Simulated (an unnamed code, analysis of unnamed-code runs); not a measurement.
**Li2CdCl4 (Imma), nudged elastic band: H transfer from Cl to Cl (q = 0)**

Aim: the barrier of one jump in Li2CdCl4 (Imma) at charge 0: H transfer from Cl to Cl. The model is a cell of 56 host atoms with 1 H put in; H is the atom that moves.

Program: the unnamed code. Level of theory: plane-wave PAW DFT, PBEsol; nudged elastic band between two relaxed defect structures. Results are calculated unless marked as measured.

Most raw output is cut from this account.

**1. The structure**

The cell holds 57 atoms: 16 Li, 8 Cd, 32 Cl and 1 H. Its edges and angles: a = 12.949 Å, b = 12.809 Å, c = 10.609 Å, α = 66.4°, β = 65.0°, γ = 48.6°. It derives from Li2CdCl4 (space group Imma). Nearest the centre at fractional (0.752, 0.502, 0.498): H57 at 0.46 Å, Cl27 at 1.76 Å, Cl36 at 1.76 Å, Li8 at 1.85 Å, Li11 at 1.85 Å, Cl32 at 3.13 Å, Cl39 at 3.13 Å, Cd20 at 3.21 Å.

The cell's shortest repeat is 10.6 Å.

**2. Relaxation of the start point, charge 0**

A barrier is counted from a minimum, so both ends are relaxed first. Small random displacements break the symmetry of the ideal sites, so that the defect can distort if it gains by it. The cell holds an odd number of electrons, so the run is spin-polarised with the moment held at 1 μB.

The input, q0_M1.start/input.yaml:

```yaml
crystal:
  lattice:
    - [0.0, 7.62069338, 10.46883164]
    - [7.38023042, 0.0, 10.46883164]
    - [7.38023042, 7.62069338, 0.0]
  atoms:
    - { symbol: Li, position: [0.19605462, 0.44605462, 0.05394538] }
    - { symbol: Li, position: [0.44605462, 0.69605462, 0.30394538] }
    - { symbol: Li, position: [0.69605462, 0.94605462, 0.55394538] }
    - { symbol: Li, position: [0.94605462, 0.19605462, 0.80394538] }
    - { symbol: Li, position: [0.125, 0.625, 0.625] }
    - { symbol: Li, position: [0.375, 0.875, 0.875] }
    - { symbol: Li, position: [0.625, 0.125, 0.125] }
    - { symbol: Li, position: [0.875, 0.375, 0.375] }
[... 45 atom lines left out ...]
    - { symbol: Cl, position: [0.36301885, 0.38182166, 0.61817834] }
    - { symbol: Cl, position: [0.61301885, 0.63182166, 0.86817834] }
    - { symbol: Cl, position: [0.86301885, 0.88182166, 0.11817834] }
    - { symbol: H, position: [0.721293, 0.53221, 0.46779] }
basis:
  ecutwfc: 420
  xc_grid: 2
hamiltonian:
  xc: pbesol
kpoints:
  mp_grid: { grid: [1, 1, 1], shift: [0.25, 0.25, 0.25] }
magnetization:
  spin_polarized: true
  initial_magnetization: 1
  spin_locking: { lock_magnetization: hard }
scf:
  occupations: { method: fixed }
  max_iter: 100
output:
  forces: true
relax:
  f_tol: 0.02
  max_steps: 70
  random_displacement: { amplitude: 0.03, seed: 41 }
```

Run with:

```
dft run input.yaml --threads 4 --pin off --max-ram 14131MiB --backend cpu --events-out ev --progress --plain --runs-dir out
```

The job ended after 3.4 min (4 threads of Arm Neoverse V1, shared host; peak memory 3.1 GiB; 13 min of CPU time).

Relaxation path:

```tsv
step	energy less that of the first step (eV)	largest force component (eV/Å)
1	0.0000	2.1959
2	-0.9724	0.7045
3	-1.2688	0.6520
4	-1.3190	0.0817
5	-1.3281	0.0789
6	-1.3266	0.0869
7	-1.3336	0.0643
8	-1.3347	0.0152
9	-1.3347	0.0153
```

Relaxation step 6 was tried and not accepted.

The atoms that moved most (Å, from the sites as typed, ahead of the random displacement, the mean shift of all atoms taken out):

```tsv
atom	dx	dy	dz	length
Li8	-0.435	0.140	0.160	0.485
Li11	0.436	0.136	0.157	0.483
Li2	-0.001	-0.337	-0.328	0.470
H57	0.000	0.112	-0.300	0.320
Cl36	-0.001	-0.256	-0.064	0.264
Cd20	-0.003	0.041	0.223	0.227
Cl56	-0.001	-0.029	0.193	0.195
Cl53	-0.125	0.102	0.010	0.162
```

Neighbours of H57 at the end:

```tsv
atom	distance (Å)
Cl27	1.391
Cl36	1.876
Li11	2.370
Li8	2.371
Cl43	2.953
Cl52	2.956
Cl39	3.407
Cl32	3.412
Cd20	3.452
```

Numbers from this step:

- free energy: -102763.7577 eV
- total moment: 1 μB
- integral of the absolute spin density: 1.057 μB
- spin contamination: 2.75e-4
- r.m.s. move of the farther half of the atoms: 0.06183 Å
- largest move from the ideal geometry of this structure, a common shift of the far atoms taken out: 0.4848 Å

The relaxation gained 1.335 eV and ended with a largest force component of 0.015 eV/Å.

**3. Relaxation of the end point, charge 0**

The end point is relaxed in the same cell and settings, so that the two energies compare. Atoms more than 3.2 Å from the middle of the hop start where the first relaxation left them, the nearer ones on or close to their ideal places, with small random displacements.

The input, q0_M1.end/input.yaml:

```yaml
crystal:
  lattice:
    - [0.0, 7.62069338, 10.46883164]
    - [7.38023042, 0.0, 10.46883164]
    - [7.38023042, 7.62069338, 0.0]
  atoms:
    - { symbol: Li, position: [0.1986377, 0.44219844, 0.05103111] }
    - { symbol: Li, position: [0.40797293, 0.70188289, 0.29799121] }
[... 1 atom line left out ...]
    - { symbol: Li, position: [0.94030393, 0.19642375, 0.80365183] }
[... 3 atom lines left out ...]
    - { symbol: Li, position: [0.875, 0.375, 0.375] }
[... 2 atom lines left out ...]
    - { symbol: Li, position: [0.625, 0.625, 0.625] }
[... 8 atom lines left out ...]
    - { symbol: Cd, position: [0.76312236, 0.75719455, 0.24245269] }
    - { symbol: Cd, position: [9.901e-05, 0.50421184, 0.49585055] }
[... 5 atom lines left out ...]
    - { symbol: Cl, position: [0.63698115, 0.61817834, 0.38182166] }
[... 4 atom lines left out ...]
    - { symbol: Cl, position: [0.99656242, 0.4996538, 0.25343758] }
[... 3 atom lines left out ...]
    - { symbol: Cl, position: [0.86817834, 0.38698115, 0.61301885] }
[... 2 atom lines left out ...]
    - { symbol: Cl, position: [0.7496538, 0.74656242, 0.5003462] }
[... 3 atom lines left out ...]
    - { symbol: Cl, position: [0.50164438, 0.50770279, 0.74776792] }
[... 8 atom lines left out ...]
    - { symbol: Cl, position: [0.75692987, 0.25207764, 0.49230735] }
[... 4 atom lines left out ...]
    - { symbol: H, position: [0.78221, 0.471293, 0.528707] }
basis:
  ecutwfc: 420
  xc_grid: 2
hamiltonian:
  xc: pbesol
kpoints:
  mp_grid: { grid: [1, 1, 1], shift: [0.25, 0.25, 0.25] }
magnetization:
  spin_polarized: true
  initial_magnetization: 1
  spin_locking: { lock_magnetization: hard }
scf:
  occupations: { method: fixed }
  max_iter: 100
output:
  forces: true
relax:
  f_tol: 0.02
  max_steps: 70
  random_displacement: { amplitude: 0.01, seed: 41 }
```

The job ended after 3.9 min (4 threads; peak memory 3.1 GiB; 15 min of CPU time).

The steps of the relaxation:

```tsv
step	energy less that of the first step (eV)	largest force component (eV/Å)
1	0.0000	1.6549
2	-0.8074	1.4361
3	-1.1516	0.5983
4	-1.2012	0.2332
5	-1.2209	0.0831
6	-1.2348	0.1221
7	-1.2376	0.1224
8	-1.2410	0.0261
9	-1.2414	0.0199
10	-1.2418	0.0172
11	-1.2420	0.0112
```

The atoms that moved most (Å, from the sites as typed, ahead of the random displacement, the mean shift of all atoms taken out):

```tsv
atom	dx	dy	dz	length
Li4	-0.001	0.436	-0.303	0.531
Li11	0.440	-0.132	0.149	0.483
Li8	-0.440	-0.131	0.149	0.483
Li2	0.000	0.388	0.285	0.481
H57	0.000	-0.149	-0.262	0.301
Cl27	0.000	0.246	-0.068	0.255
Cd21	0.000	-0.013	0.150	0.151
Cd20	0.002	-0.020	-0.148	0.149
```

Neighbours of H57 at the end:

```tsv
atom	distance (Å)
Cl36	1.398
Cl27	1.844
Li11	2.358
Li8	2.359
Cl43	2.984
Cl52	2.988
Cl39	3.365
Cl32	3.367
Cd21	3.409
```

Numbers from this step:

| Property | Result |
| --- | --- |
| free energy | -102763.7589 eV |
| total moment | 1 μB |
| integral of the absolute spin density | 1.057 μB |
| spin contamination | 2.64e-4 |
| r.m.s. move of the farther half of the atoms | 0.06027 Å |
| largest move from the ideal geometry of this structure, a common shift of the far atoms taken out | 0.5257 Å |

The relaxation gained 1.242 eV and ended with a largest force component of 0.011 eV/Å. The end lies 0.001 eV below the start.

**4. Nudged elastic band, charge 0**

5 movable images are laid between the ends on a pair-potential path, which keeps atoms from colliding in the first guess. Each image feels the true force across the path and a spring force along it. The highest image is set to climb to the top of the path.

This step: plane-wave PAW DFT, PBEsol; nudged elastic band between two relaxed defect structures.

The input, q0_M1.neb/input.yaml:

```yaml
crystal:
  lattice:
    - [0.0, 7.62069338, 10.46883164]
    - [7.38023042, 0.0, 10.46883164]
    - [7.38023042, 7.62069338, 0.0]
  atoms:
    - { symbol: Li, position: [0.19948487, 0.44274725, 0.05071927] }
    - { symbol: Li, position: [0.40882011, 0.70243171, 0.29767936] }
    - { symbol: Li, position: [0.69281202, 0.94925343, 0.55748146] }
    - { symbol: Li, position: [0.9411511, 0.19697256, 0.80333999] }
    - { symbol: Li, position: [0.12454386, 0.62291675, 0.62864703] }
    - { symbol: Li, position: [0.36839233, 0.88093279, 0.87931851] }
    - { symbol: Li, position: [0.6243609, 0.12821819, 0.12197752] }
    - { symbol: Li, position: [0.92177921, 0.34395119, 0.34729555] }
    - { symbol: Li, position: [0.12850553, 0.12092976, 0.11938338] }
    - { symbol: Li, position: [0.37582298, 0.37154736, 0.37728369] }
    - { symbol: Li, position: [0.61233975, 0.65311976, 0.6561869] }
    - { symbol: Li, position: [0.87444053, 0.87837484, 0.87186608] }
    - { symbol: Li, position: [0.05768093, 0.80482696, 0.19549079] }
    - { symbol: Li, position: [0.31246775, 0.05259601, 0.44505075] }
    - { symbol: Li, position: [0.5557536, 0.30753788, 0.69277432] }
    - { symbol: Li, position: [0.80973022, 0.55526774, 0.94776521] }
    - { symbol: Cd, position: [-0.00135524, -0.00219856, 0.50163786] }
    - { symbol: Cd, position: [0.25050209, 0.24981369, 0.75037365] }
    - { symbol: Cd, position: [0.49772072, 0.49852441, 0.00247475] }
    - { symbol: Cd, position: [0.76396953, 0.75774336, 0.24214084] }
    - { symbol: Cd, position: [0.00094618, 0.50476065, 0.4955387] }
    - { symbol: Cd, position: [0.24750569, 0.75067889, 0.75587883] }
    - { symbol: Cd, position: [0.50166321, 0.0024667, -0.00211962] }
    - { symbol: Cd, position: [0.75376181, 0.24431646, 0.24969527] }
    - { symbol: Cl, position: [0.13209149, 0.12012425, 0.88028817] }
    - { symbol: Cl, position: [0.38571049, 0.36505912, 0.134178] }
    - { symbol: Cl, position: [0.63448936, 0.61106425, 0.38956701] }
    - { symbol: Cl, position: [0.88478478, 0.8661701, 0.63511773] }
    - { symbol: Cl, position: [0.24482331, 0.74607114, 0.51016311] }
    - { symbol: Cl, position: [0.49591842, 0.99788765, 0.75479609] }
    - { symbol: Cl, position: [0.74665986, 0.25157259, 0.00143374] }
    - { symbol: Cl, position: [0.99940024, 0.49671047, 0.250777] }
    - { symbol: Cl, position: [0.1155634, 0.63697637, 0.86590816] }
    - { symbol: Cl, position: [0.3668782, 0.88798013, 0.11214645] }
    - { symbol: Cl, position: [0.61823311, 0.13416965, 0.36331283] }
    - { symbol: Cl, position: [0.84882358, 0.40066085, 0.59949993] }
    - { symbol: Cl, position: [0.24812534, 0.24560487, 0.00225399] }
    - { symbol: Cl, position: [0.50046665, 0.49007778, 0.25423164] }
    - { symbol: Cl, position: [0.74626735, 0.74936499, 0.50363134] }
    - { symbol: Cl, position: [0.99912495, 0.99909149, 0.74858064] }
    - { symbol: Cl, position: [0.00540815, 0.00124461, 0.24852057] }
    - { symbol: Cl, position: [0.24679354, 0.25509623, 0.5000858] }
    - { symbol: Cl, position: [0.50249155, 0.5082516, 0.74745607] }
    - { symbol: Cl, position: [0.75134973, 0.75435077, 1.00223764] }
    - { symbol: Cl, position: [0.13534639, 0.61537607, 0.38490498] }
    - { symbol: Cl, position: [0.38083724, 0.86630409, 0.64035656] }
    - { symbol: Cl, position: [0.63354588, 0.11666535, 0.88362838] }
    - { symbol: Cl, position: [0.88712471, 0.35997437, 0.13415508] }
    - { symbol: Cl, position: [0.00149778, 0.50022425, 0.74517117] }
    - { symbol: Cl, position: [0.25468963, 0.75176773, 0.99892299] }
    - { symbol: Cl, position: [0.50781287, -0.00249569, 0.24596495] }
    - { symbol: Cl, position: [0.75777705, 0.25262646, 0.49199551] }
    - { symbol: Cl, position: [0.12908514, 0.11712445, 0.36615318] }
    - { symbol: Cl, position: [0.36438387, 0.38215845, 0.61805205] }
    - { symbol: Cl, position: [0.61214917, 0.63394218, 0.88297057] }
    - { symbol: Cl, position: [0.87089216, 0.89284714, 0.10720723] }
    - { symbol: H, position: [0.71471817, 0.5105632, 0.48970131] }
basis:
  ecutwfc: 420
  xc_grid: 2
hamiltonian:
  xc: pbesol
kpoints:
  mp_grid: { grid: [1, 1, 1], shift: [0.25, 0.25, 0.25] }
magnetization:
  spin_polarized: true
  initial_magnetization: 1
  spin_locking: { lock_magnetization: hard }
scf:
  occupations: { method: fixed }
  max_iter: 100
output:
  forces: true
neb:
  images: 5
  f_tol: 0.04
  climbing: true
  initial_path: idpp
  max_iterations: 45
  order_check: true
  final_atoms:
    - { symbol: Li, position: [0.20011777, 0.44181874, 0.05167925] }
    - { symbol: Li, position: [0.44766812, 0.69023427, 0.30971419] }
[... 1 atom line left out ...]
    - { symbol: Li, position: [0.95515115, 0.1534042, 0.84657437] }
[... 3 atom lines left out ...]
    - { symbol: Li, position: [0.90394999, 0.36111286, 0.329358] }
[... 2 atom lines left out ...]
    - { symbol: Li, position: [0.59423619, 0.67076792, 0.63901887] }
[... 8 atom lines left out ...]
    - { symbol: Cd, position: [0.75528434, 0.75170113, 0.24828422] }
    - { symbol: Cd, position: [0.00704448, 0.51238652, 0.48780867] }
[... 5 atom lines left out ...]
    - { symbol: Cl, position: [0.65050077, 0.59896862, 0.40108639] }
[... 4 atom lines left out ...]
    - { symbol: Cl, position: [1.00023054, 0.49554509, 0.25242443] }
[... 3 atom lines left out ...]
    - { symbol: Cl, position: [0.85977851, 0.3861579, 0.61412374] }
[... 2 atom lines left out ...]
    - { symbol: Cl, position: [0.74794431, 0.7476157, 0.50460851] }
[... 3 atom lines left out ...]
    - { symbol: Cl, position: [0.50267721, 0.50766344, 0.74780538] }
[... 8 atom lines left out ...]
    - { symbol: Cl, position: [0.75791938, 0.25208857, 0.4924875] }
[... 4 atom lines left out ...]
    - { symbol: H, position: [0.76052426, 0.46873245, 0.5314293] }
```

Wall time 36 min (4 threads); peak memory 8.9 GiB; 1.9 h of CPU time.

Images along the path:

```tsv
image	path (Å)	energy (eV)	H57: x, y, z (Å)
0	0.000	0.0000	7.382, 9.179, 12.827
1	0.209	0.0010	7.376, 9.299, 12.886
2	0.418	0.0054	7.380, 9.411, 12.918
3	0.628	0.0086	7.381, 9.518, 12.934
4	0.837	0.0066	7.381, 9.626, 12.926
5	1.045	0.0016	7.376, 9.738, 12.904
6	1.254	-0.0012	7.381, 9.846, 12.869
```

This step gave:

| Item | Value |
| --- | --- |
| free energy | -102763.7491 eV |
| total moment | 1 μB |
| integral of the absolute spin density | 1.057 μB |
| spin contamination | 2.66e-4 |
| barrier forward | 0.008602 eV |
| barrier backward | 0.009787 eV |
| end less start | -0.001185 eV |
| hop length | 0.6684 Å |

Track of the atom that was set to move:

```tsv
image	x (Å)	y (Å)	z (Å)	nearest neighbour	distance (Å)
0	7.382	9.179	12.83	Cl	1.391
1	7.376	9.299	12.89	Cl	1.425
2	7.38	9.411	12.92	Cl	1.481
3	7.381	9.518	12.93	Cl	1.554
4	7.381	9.626	12.93	Cl	1.503
5	7.376	9.738	12.9	Cl	1.437
6	7.381	9.846	12.87	Cl	1.398
```

The band met its tolerance of 0.04 eV/Å after 6 iterations, with image 3 on top (the start counts as 0). H57, which moves farthest between the ends, has 1 Cl at 1.39 Å nearest at the start and 2 Cl at 1.55 to 1.58 Å at the top.

**5. Single point at the start point, PBEsol, denser k-mesh**

Three single points on a mesh of more k-points (start, top, end) test the sampling. The start is shown; top and end are run alike.

This step: plane-wave PAW DFT, PBEsol; single point of a defect supercell on a structure of the PBEsol path.

The input, q0_M1.start.mesh/input.yaml:

```yaml
crystal:
  lattice:
    - [0.0, 7.62069338, 10.46883164]
    - [7.38023042, 0.0, 10.46883164]
    - [7.38023042, 7.62069338, 0.0]
  atoms:
    - { symbol: Li, position: [0.19948487, 0.44274725, 0.05071927] }
    - { symbol: Li, position: [0.40882011, 0.70243171, 0.29767936] }
[... 1 atom line left out ...]
    - { symbol: Li, position: [0.9411511, 0.19697256, 0.80333999] }
[... 3 atom lines left out ...]
    - { symbol: Li, position: [0.92177921, 0.34395119, 0.34729555] }
[... 2 atom lines left out ...]
    - { symbol: Li, position: [0.61233975, 0.65311976, 0.6561869] }
[... 8 atom lines left out ...]
    - { symbol: Cd, position: [0.76396953, 0.75774336, 0.24214084] }
    - { symbol: Cd, position: [0.00094618, 0.50476065, 0.4955387] }
[... 5 atom lines left out ...]
    - { symbol: Cl, position: [0.63448936, 0.61106425, 0.38956701] }
[... 4 atom lines left out ...]
    - { symbol: Cl, position: [0.99940024, 0.49671047, 0.250777] }
[... 3 atom lines left out ...]
    - { symbol: Cl, position: [0.84882358, 0.40066085, 0.59949993] }
[... 2 atom lines left out ...]
    - { symbol: Cl, position: [0.74626735, 0.74936499, 0.50363134] }
[... 3 atom lines left out ...]
    - { symbol: Cl, position: [0.50249155, 0.5082516, 0.74745607] }
[... 8 atom lines left out ...]
    - { symbol: Cl, position: [0.75777705, 0.25262646, 0.49199551] }
[... 4 atom lines left out ...]
    - { symbol: H, position: [0.71471817, 0.5105632, 0.48970131] }
basis:
  ecutwfc: 420
  xc_grid: 2
hamiltonian:
  xc: pbesol
kpoints:
  mp_grid: { grid: [2, 2, 2], shift: [0.5, 0.5, 0.5] }
magnetization:
  spin_polarized: true
  initial_magnetization: 1
  spin_locking: { lock_magnetization: hard }
scf:
  occupations: { method: fixed }
  max_iter: 100
output:
  forces: true
  eigenvalues: true
checkpoint:
  write: "../q0_M1.start.mesh.run"
  compress: false
  write_wavefunctions: false
  write_every: 100000
```

Run time: 3.4 min. Hardware: 4 threads; peak memory 6.3 GiB.

Read from the output:

```yaml
free_energy: -102763.4634 eV
total_moment: 1 μB
integral_of_the_absolute_spin_density: 1.039 μB
spin_contamination: 2.87e-4
```

**6. Barrier from single points, PBEsol, denser k-mesh**

Analysis of the runs above: barrier from PBEsol single points on the PBEsol path.

It gives:

| Item | Value |
| --- | --- |
| barrier forward | 0.01518 eV |
| barrier backward | 0.004791 eV |
| end less start | 0.01039 eV |

This gives 0.015 eV against the band's 0.009 eV (backward 0.005 against 0.010 eV). On the mesh filled and empty bands overlap under fixed occupations, so these points aren't ground states and the test is void.

**7. Single point at the start point, r2SCAN**

Three single points with a meta-GGA, at its higher cutoff of 500 eV, show what it does to the barrier on the path found. The start is shown; top and end are run alike.

This step: plane-wave PAW DFT, r2SCAN; single point of a defect supercell on a structure of the PBEsol path.

q0_M1.start.r2scan/input.yaml, as its differences from q0_M1.start.mesh/input.yaml of step 5:

```diff
@@ -32,8 +32,8 @@
 basis:
-  ecutwfc: 420
+  ecutwfc: 500
   xc_grid: 2
 hamiltonian:
-  xc: pbesol
+  xc: r2scan
 kpoints:
-  mp_grid: { grid: [2, 2, 2], shift: [0.5, 0.5, 0.5] }
+  mp_grid: { grid: [1, 1, 1], shift: [0.25, 0.25, 0.25] }
 magnetization:
@@ -49,3 +49,3 @@
 checkpoint:
-  write: "../q0_M1.start.mesh.run"
+  write: "../q0_M1.start.r2scan.run"
   compress: false
```

Wall time 1.7 min (4 threads); peak memory 4.7 GiB; 6.8 min of CPU time.

Numbers from this step:

| Item | Value |
| --- | --- |
| free energy | -104211.9122 eV |
| total moment | 1 μB |
| integral of the absolute spin density | 1.104 μB |
| spin contamination | 5.49e-4 |

**8. Barrier from single points, r2SCAN**

Analysis of the runs above: barrier from r2SCAN single points on the PBEsol path.

It gives:

```
barrier forward  : 0.04172 eV
barrier backward : 0.03463 eV
end less start   : 0.007095 eV
```

This gives 0.042 eV against the band's 0.009 eV.

(Part 1 of 2 ends here.)

[Logs are printed without paths, hosts, clocks, repeated set-up lines and the standing remarks that a program may print on its own settings, such as how far it seeks lower states.]

[Hosts, paths, dates, database ids (printed as entryN), source tags and the programs' standing remarks are cut or masked in the printed files.]
